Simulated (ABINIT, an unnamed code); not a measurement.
# Quasiparticle gap of MgO (P6_3mc) in ABINIT

Wanted: ground state, empty states, screening and self-energy for MgO (P6_3mc).

Main program and level: ABINIT 10.8.3; PBEsol and many-body steps on it, plane waves.

Report form: the programs' logs are mostly left out.

### Step 1. The structure

Symmetry: P6_3mc, No. 186, hexagonal system. The conventional cell has a = 3.308 Å, b = 3.308 Å, c = 4.983 Å, α = 90.00°, β = 90.00°, γ = 120.00°. Mg has 4 O at 1.97 to 1.99 Å nearest. O has 4 Mg at 1.97 to 1.99 Å nearest. Farther neighbours and most contacts between anions are not listed.

As a file:

```cif
data_structure
_symmetry_space_group_name_H-M 'P 1'
_symmetry_Int_Tables_number 1
_cell_length_a 3.3078
_cell_length_b 3.3078
_cell_length_c 4.9829
_cell_angle_alpha 90.000
_cell_angle_beta 90.000
_cell_angle_gamma 120.000
_cell_volume 47.22
loop_
_atom_site_label
_atom_site_type_symbol
_atom_site_fract_x
_atom_site_fract_y
_atom_site_fract_z
_atom_site_occupancy
Mg1 Mg 0.33333 0.66667 0.00216 1
Mg2 Mg 0.66667 0.33333 0.50216 1
O3 O 0.33333 0.66667 0.40244 1
O4 O 0.66667 0.33333 0.90244 1
```

The cell and positions are those that the Materials Project relaxed with its own functionals (PBE, PBE+U or r2SCAN), kept fixed. This is not the form that MgO usually takes at ambient conditions.

### Step 2. Ground state

This step: ABINIT 10.8.3; DFT, PBEsol, plane waves, norm-conserving pseudopotentials.

The ground-state density comes first.

run.abi

```
acell 3*1.0 Angstrom
rprim 
  3.307786986490 0.000000000027 0.000000000000
  -1.653893493269 2.864627560595 0.000000000000
  0.000000000000 0.000000000000 4.982881670000
ntypat 2
znucl 12 8
natom 4
typat 1 1 2 2
xred 
  0.333333333333 0.666666666667 0.002159740000
  0.666666666667 0.333333333333 0.502159740000
  0.333333333333 0.666666666667 0.402440260000
  0.666666666667 0.333333333333 0.902440260000
pp_dirpath "pseudos"
pseudos "Mg.upf, O.upf"
ecut 38
ngkpt 6 6 4
nshiftk 1
shiftk 0 0 0
kptopt 1
chksymbreak 0
nband 22
occopt 1
tolvrs 1e-10
nstep 60
prtwf 0
optforces 0
optstress 0
indata_prefix "in"
outdata_prefix "out"
tmpdata_prefix "tmp"
```

Started as:

```sh
> OMP_NUM_THREADS=1 mpirun -n 4 abinit run.abi > log
```

Run time: 17 s. Hardware: 4 MPI ranks of Arm Neoverse V1, shared host; peak memory 0.31 GiB.

This step gave:

- total energy: -4130.8673 eV
- gap: 3.365 eV
- k of the valence top: 0, 0, 0
- k of the conduction bottom: 0, 0, 0
- least direct gap: 3.365 eV

The gap is direct, at Γ.

### Step 3. Bands along the symmetry lines

Levels along a band path, at the cheap level, show where the edges lie and whether the meshes to come will hold them.

run.abi

```
acell 3*1.0 Angstrom
rprim 
  3.307786986490 0.000000000027 0.000000000000
  -1.653893493269 2.864627560595 0.000000000000
  0.000000000000 0.000000000000 4.982881670000
ntypat 2
znucl 12 8
natom 4
typat 1 1 2 2
xred 
  0.333333333333 0.666666666667 0.002159740000
  0.666666666667 0.333333333333 0.502159740000
  0.333333333333 0.666666666667 0.402440260000
  0.666666666667 0.333333333333 0.902440260000
pp_dirpath "pseudos"
pseudos "Mg.upf, O.upf"
ecut 38
iscf -2
irdden 1
kptopt 0
nkpt 75
kpt 
  0.00000000 0.00000000 0.00000000
  0.06250000 0.00000000 0.00000000
  0.12500000 0.00000000 0.00000000
  0.18750000 0.00000000 0.00000000
  0.25000000 0.00000000 0.00000000
  0.31250000 0.00000000 0.00000000
  0.37500000 0.00000000 0.00000000
  0.43750000 0.00000000 0.00000000
  0.50000000 0.00000000 0.00000000
  0.47916667 0.04166667 0.00000000
  0.45833333 0.08333333 0.00000000
  0.43750000 0.12500000 0.00000000
  0.41666666 0.16666666 0.00000000
  0.39583333 0.20833333 0.00000000
  0.37500000 0.25000000 0.00000000
  0.35416666 0.29166666 0.00000000
  0.33333333 0.33333333 0.00000000
  0.29166666 0.29166666 0.00000000
  0.25000000 0.25000000 0.00000000
  0.20833333 0.20833333 0.00000000
  0.16666666 0.16666666 0.00000000
  0.12500000 0.12500000 0.00000000
  0.08333333 0.08333333 0.00000000
  0.04166667 0.04166667 0.00000000
  0.00000000 0.00000000 0.00000000
  0.00000000 0.00000000 0.06250000
  0.00000000 0.00000000 0.12500000
  0.00000000 0.00000000 0.18750000
  0.00000000 0.00000000 0.25000000
  0.00000000 0.00000000 0.31250000
  0.00000000 0.00000000 0.37500000
  0.00000000 0.00000000 0.43750000
  0.00000000 0.00000000 0.50000000
  0.06250000 0.00000000 0.50000000
  0.12500000 0.00000000 0.50000000
  0.18750000 0.00000000 0.50000000
  0.25000000 0.00000000 0.50000000
  0.31250000 0.00000000 0.50000000
  0.37500000 0.00000000 0.50000000
  0.43750000 0.00000000 0.50000000
  0.50000000 0.00000000 0.50000000
  0.47916667 0.04166667 0.50000000
  0.45833333 0.08333333 0.50000000
  0.43750000 0.12500000 0.50000000
  0.41666666 0.16666666 0.50000000
  0.39583333 0.20833333 0.50000000
  0.37500000 0.25000000 0.50000000
  0.35416666 0.29166666 0.50000000
  0.33333333 0.33333333 0.50000000
  0.29166666 0.29166666 0.50000000
  0.25000000 0.25000000 0.50000000
  0.20833333 0.20833333 0.50000000
  0.16666666 0.16666666 0.50000000
  0.12500000 0.12500000 0.50000000
  0.08333333 0.08333333 0.50000000
  0.04166667 0.04166667 0.50000000
  0.00000000 0.00000000 0.50000000
  0.50000000 0.00000000 0.50000000
  0.50000000 0.00000000 0.43750000
  0.50000000 0.00000000 0.37500000
  0.50000000 0.00000000 0.31250000
  0.50000000 0.00000000 0.25000000
  0.50000000 0.00000000 0.18750000
  0.50000000 0.00000000 0.12500000
  0.50000000 0.00000000 0.06250000
  0.50000000 -0.00000000 0.00000000
  0.33333333 0.33333333 0.50000000
  0.33333333 0.33333333 0.43750000
  0.33333333 0.33333333 0.37500000
  0.33333333 0.33333333 0.31250000
  0.33333333 0.33333333 0.25000000
  0.33333333 0.33333333 0.18750000
  0.33333333 0.33333333 0.12500000
  0.33333333 0.33333333 0.06250000
  0.33333333 0.33333333 0.00000000
istwfk *1
nband 23
nbdbuf 2
tolwfr 1e-08
nstep 40
prtwf 0
prtvol 0
indata_prefix "in"
outdata_prefix "out"
tmpdata_prefix "tmp"
```

Wall time 20 s (4 MPI ranks); peak memory 0.34 GiB.

Numbers from this step:

```
gap                        : 3.365 eV
k of the valence top       : 0, 0, 0
k of the conduction bottom : 0, 0, 0
least direct gap           : 3.365 eV
```

The gap is 3.365 eV, as in the run before at this level.

Electronic bands along the path, in eV, zero at the top of the highest filled band:

```csv
point,band 13,band 14,band 15,band 16,band 17,band 18,band 19,band 20
Γ,-0.79,-0.44,-0.44,0.00,3.36,8.42,10.22,14.00
halfway,-1.51,-1.09,-0.46,-0.24,5.46,9.17,9.94,11.09
M,-1.78,-1.32,-0.84,-0.52,7.62,7.97,9.11,10.66
halfway,-1.72,-1.56,-0.93,-0.87,7.89,8.19,9.31,10.60
K,-1.97,-1.30,-1.23,-1.23,8.14,8.22,10.05,10.05
halfway,-1.81,-1.07,-0.65,-0.33,5.96,9.04,10.32,10.62
Γ,-0.79,-0.44,-0.44,0.00,3.36,8.42,10.22,14.00
halfway,-0.74,-0.74,-0.50,-0.50,4.26,7.48,11.22,14.05
A,-0.62,-0.62,-0.62,-0.62,5.88,5.88,13.10,13.10
halfway,-0.81,-0.81,-0.79,-0.79,6.79,6.79,11.47,11.47
L,-0.95,-0.95,-0.73,-0.73,7.24,7.24,10.69,10.69
halfway,-1.55,-1.55,-0.48,-0.48,7.71,7.71,10.38,10.38
H,-2.14,-2.14,-0.39,-0.39,8.33,8.33,9.81,9.81
halfway,-1.08,-1.08,-0.65,-0.65,7.04,7.04,11.22,11.22
A,-0.62,-0.62,-0.62,-0.62,5.88,5.88,13.10,13.10
jump to L,-0.95,-0.95,-0.73,-0.73,7.24,7.24,10.69,10.69
halfway,-1.36,-1.22,-0.65,-0.59,7.34,7.52,10.05,10.73
M,-1.78,-1.32,-0.84,-0.52,7.62,7.97,9.11,10.66
jump to H,-2.14,-2.14,-0.39,-0.39,8.33,8.33,9.81,9.81
halfway,-2.41,-1.57,-0.72,-0.72,8.21,8.31,9.93,9.93
K,-1.97,-1.30,-1.23,-1.23,8.14,8.22,10.05,10.05
```

### Step 4. Empty states on the mesh, 3×3×2 mesh, 164 bands

The sums over transitions need many empty states on a uniform mesh; this step solves for them.

run.abi

```
acell 3*1.0 Angstrom
rprim 
  3.307786986490 0.000000000027 0.000000000000
  -1.653893493269 2.864627560595 0.000000000000
  0.000000000000 0.000000000000 4.982881670000
ntypat 2
znucl 12 8
natom 4
typat 1 1 2 2
xred 
  0.333333333333 0.666666666667 0.002159740000
  0.666666666667 0.333333333333 0.502159740000
  0.333333333333 0.666666666667 0.402440260000
  0.666666666667 0.333333333333 0.902440260000
pp_dirpath "pseudos"
pseudos "Mg.upf, O.upf"
ecut 38
ngkpt 3 3 2
nshiftk 1
shiftk 0 0 0
kptopt 1
chksymbreak 0
irdden 1
istwfk *1
nband 164
prtvol 0
optdriver 6
gwr_task "HDIAGO"
paral_kgb 0
occopt 1
indata_prefix "in"
outdata_prefix "out"
tmpdata_prefix "tmp"
```

The job ended after 62 s (4 MPI ranks; peak memory 3 GiB).

Numbers from this step:

```yaml
gap: 3.365 eV
k_of_the_valence_top: 0, 0, 0
k_of_the_conduction_bottom: 0, 0, 0
least_direct_gap: 3.365 eV
k_points_computed: 6
lowest_point_of_the_top_converged_band_above_the_valence_top: 109.8746 eV
```

On this mesh the gap is 3.365 eV.

### Step 5. Screening, 3×3×2 mesh, 156 bands, screening to 217.7 eV

The RPA dielectric matrix is built and inverted for each q.

This step: RPA screening on PBEsol, plane waves, norm-conserving pseudopotentials.

run.abi, as its differences from that of step 4:

```diff
@@ -22,10 +22,11 @@
 chksymbreak 0
-irdden 1
 istwfk *1
-nband 164
-prtvol 0
-optdriver 6
-gwr_task "HDIAGO"
-paral_kgb 0
 occopt 1
+irdwfk 1
+optdriver 3
+nband 156
+ecuteps 8
+inclvkb 2
+awtr 1
+symchi 1
 indata_prefix "in"
```

Run time: 23 s. Hardware: 4 MPI ranks; peak memory 0.77 GiB; 94 s of CPU time.

Numbers from this step:

```yaml
eps_infinity_with_local_fields_on_this_mesh_along_the_program_s_q_direction: 3.155
the_same_without_local_fields: 3.409
plasma_frequency: 30.57 eV
plane_waves_in_the_screening_matrix: 311
```

Local fields lower ε∞ by 7 %. On a Γ-centred mesh this coarse the value itself is usually too large, while a short band sum pulls it down.

### Step 6. Self-energy, 3×3×2 mesh, 156 bands, screening to 217.7 eV

The self-energy is evaluated for the states that the input lists, and the levels follow from it, in one-shot runs by the linearised quasiparticle equation.

This step: G0W0 on PBEsol, plane waves, norm-conserving pseudopotentials.

run.abi, as its differences from that of step 5:

```diff
@@ -25,8 +25,15 @@
 irdwfk 1
-optdriver 3
+optdriver 4
 nband 156
+gwcalctyp 0
+ecutsigx 38
+symsigma 1
+nkptgw 1
+kptgw 
+  0.0000000000 0.0000000000 0.0000000000
+bdgw 
+  14 18
 ecuteps 8
-inclvkb 2
-awtr 1
-symchi 1
+irdscr 1
+ppmodel 1
 indata_prefix "in"
```

The job ended after 7.8 s (4 MPI ranks; peak memory 0.71 GiB; 31 s of CPU time).

This step gave:

- G0W0 gap on the points computed: 5.465 eV
- starting gap on the mesh: 3.365 eV
- k of the valence top: 0, 0, 0
- k of the conduction bottom: 0, 0, 0
- Z at the valence top: 0.79
- Z at the conduction bottom: 0.852
- least direct G0W0 gap on the computed points: 5.465 eV

The gap on the mesh goes from 3.36 eV to 5.46 eV, a correction of +2.10 eV.

Limits: finite bands, cutoff and mesh; coarse k mesh. v1 is the top filled band, c1 the lowest empty one. Levels before and after the correction, in eV, zero at the valence-band top of each column:

```csv
,conduction bottom,valence top
Kohn-Sham,3.36,0.00
G0W0,5.46,0.00
```

```csv
,level,energy (eV)
Kohn-Sham,Γ v3-v2,-0.445
Kohn-Sham,Γ v1,0.000
Kohn-Sham,Γ c1,3.365
Kohn-Sham,Γ c2,8.419
G0W0,Γ v3-v2,-0.536
G0W0,Γ v1,0.000
G0W0,Γ c1,5.465
G0W0,Γ c2,10.811
```

### Step 7. Where the time went

Times are wall times on 4 MPI ranks of Arm Neoverse V1, shared host, good to a factor of about two.

```csv
step,time,share,memory (GiB)
ground state,17 s,13 %,0.31
bands along the symmetry lines,20 s,16 %,0.34
empty states on the mesh,62 s,47 %,3.0
screening,23 s,18 %,0.77
self-energy,7.8 s,6 %,0.71
```

### Step 8. Summary of results

```
PBEsol gap           : 3.36 eV, direct
G0W0 gap on the mesh : 5.46 eV
GW settings          : 3×3×2 mesh, 156 bands, screening to 217.7 eV, Godby-Needs plasmon pole
known limits         : not at the basis limit; coarse k mesh
```

G0W0 moves the gap on the mesh from 3.36 eV to 5.46 eV (+2.10 eV), with Z of 0.79 and 0.85 at the edges. Local fields lower the RPA ε∞ on this mesh from 3.41 to 3.15; a Γ-centred mesh this coarse tends to raise both, most where the direct gap is narrow, while a short band sum lowers them. Only 1 of the mesh's irreducible points was corrected, so a valley elsewhere could overtake. The dearest step here is «empty states on the mesh». Bands and cutoff are finite, so the gap is not at the basis limit. The miss can reach some tenths of an eV and take either sign; the mesh is an error of its own. In the G0W0 run levels were corrected at 1 k point alone, so a gap called «on the mesh» is the least over those, and an edge elsewhere would be missed. The 3×3×2 mesh is coarse for this cell, which bears on the long-range parts of exchange and screening.

[Paths, hosts, dates, memory and timing lines, banners, echoed tables and standing remarks are left out of the program output.]

[Logs are printed without paths, hosts, clocks, repeated set-up lines and the standing remarks that a program may print on its own settings, such as how far it seeks lower states.]

[Runs of the session that timed out or met a known fault of the program may be left out.]

[Hosts, paths, dates, database ids (printed as entryN), source tags and the programs' standing remarks are cut or masked in the printed files.]

[G0W0 gaps are taken among the corrected bands and points alone; a level outside them can change the order at an edge.]

[Where the unnamed code stands beside ABINIT at settings called matched, ABINIT's density can come from a denser mesh and the files from another edition; pairs whose starting gaps differed by over 0.03 eV were left out, so agreement reads better than it is.]
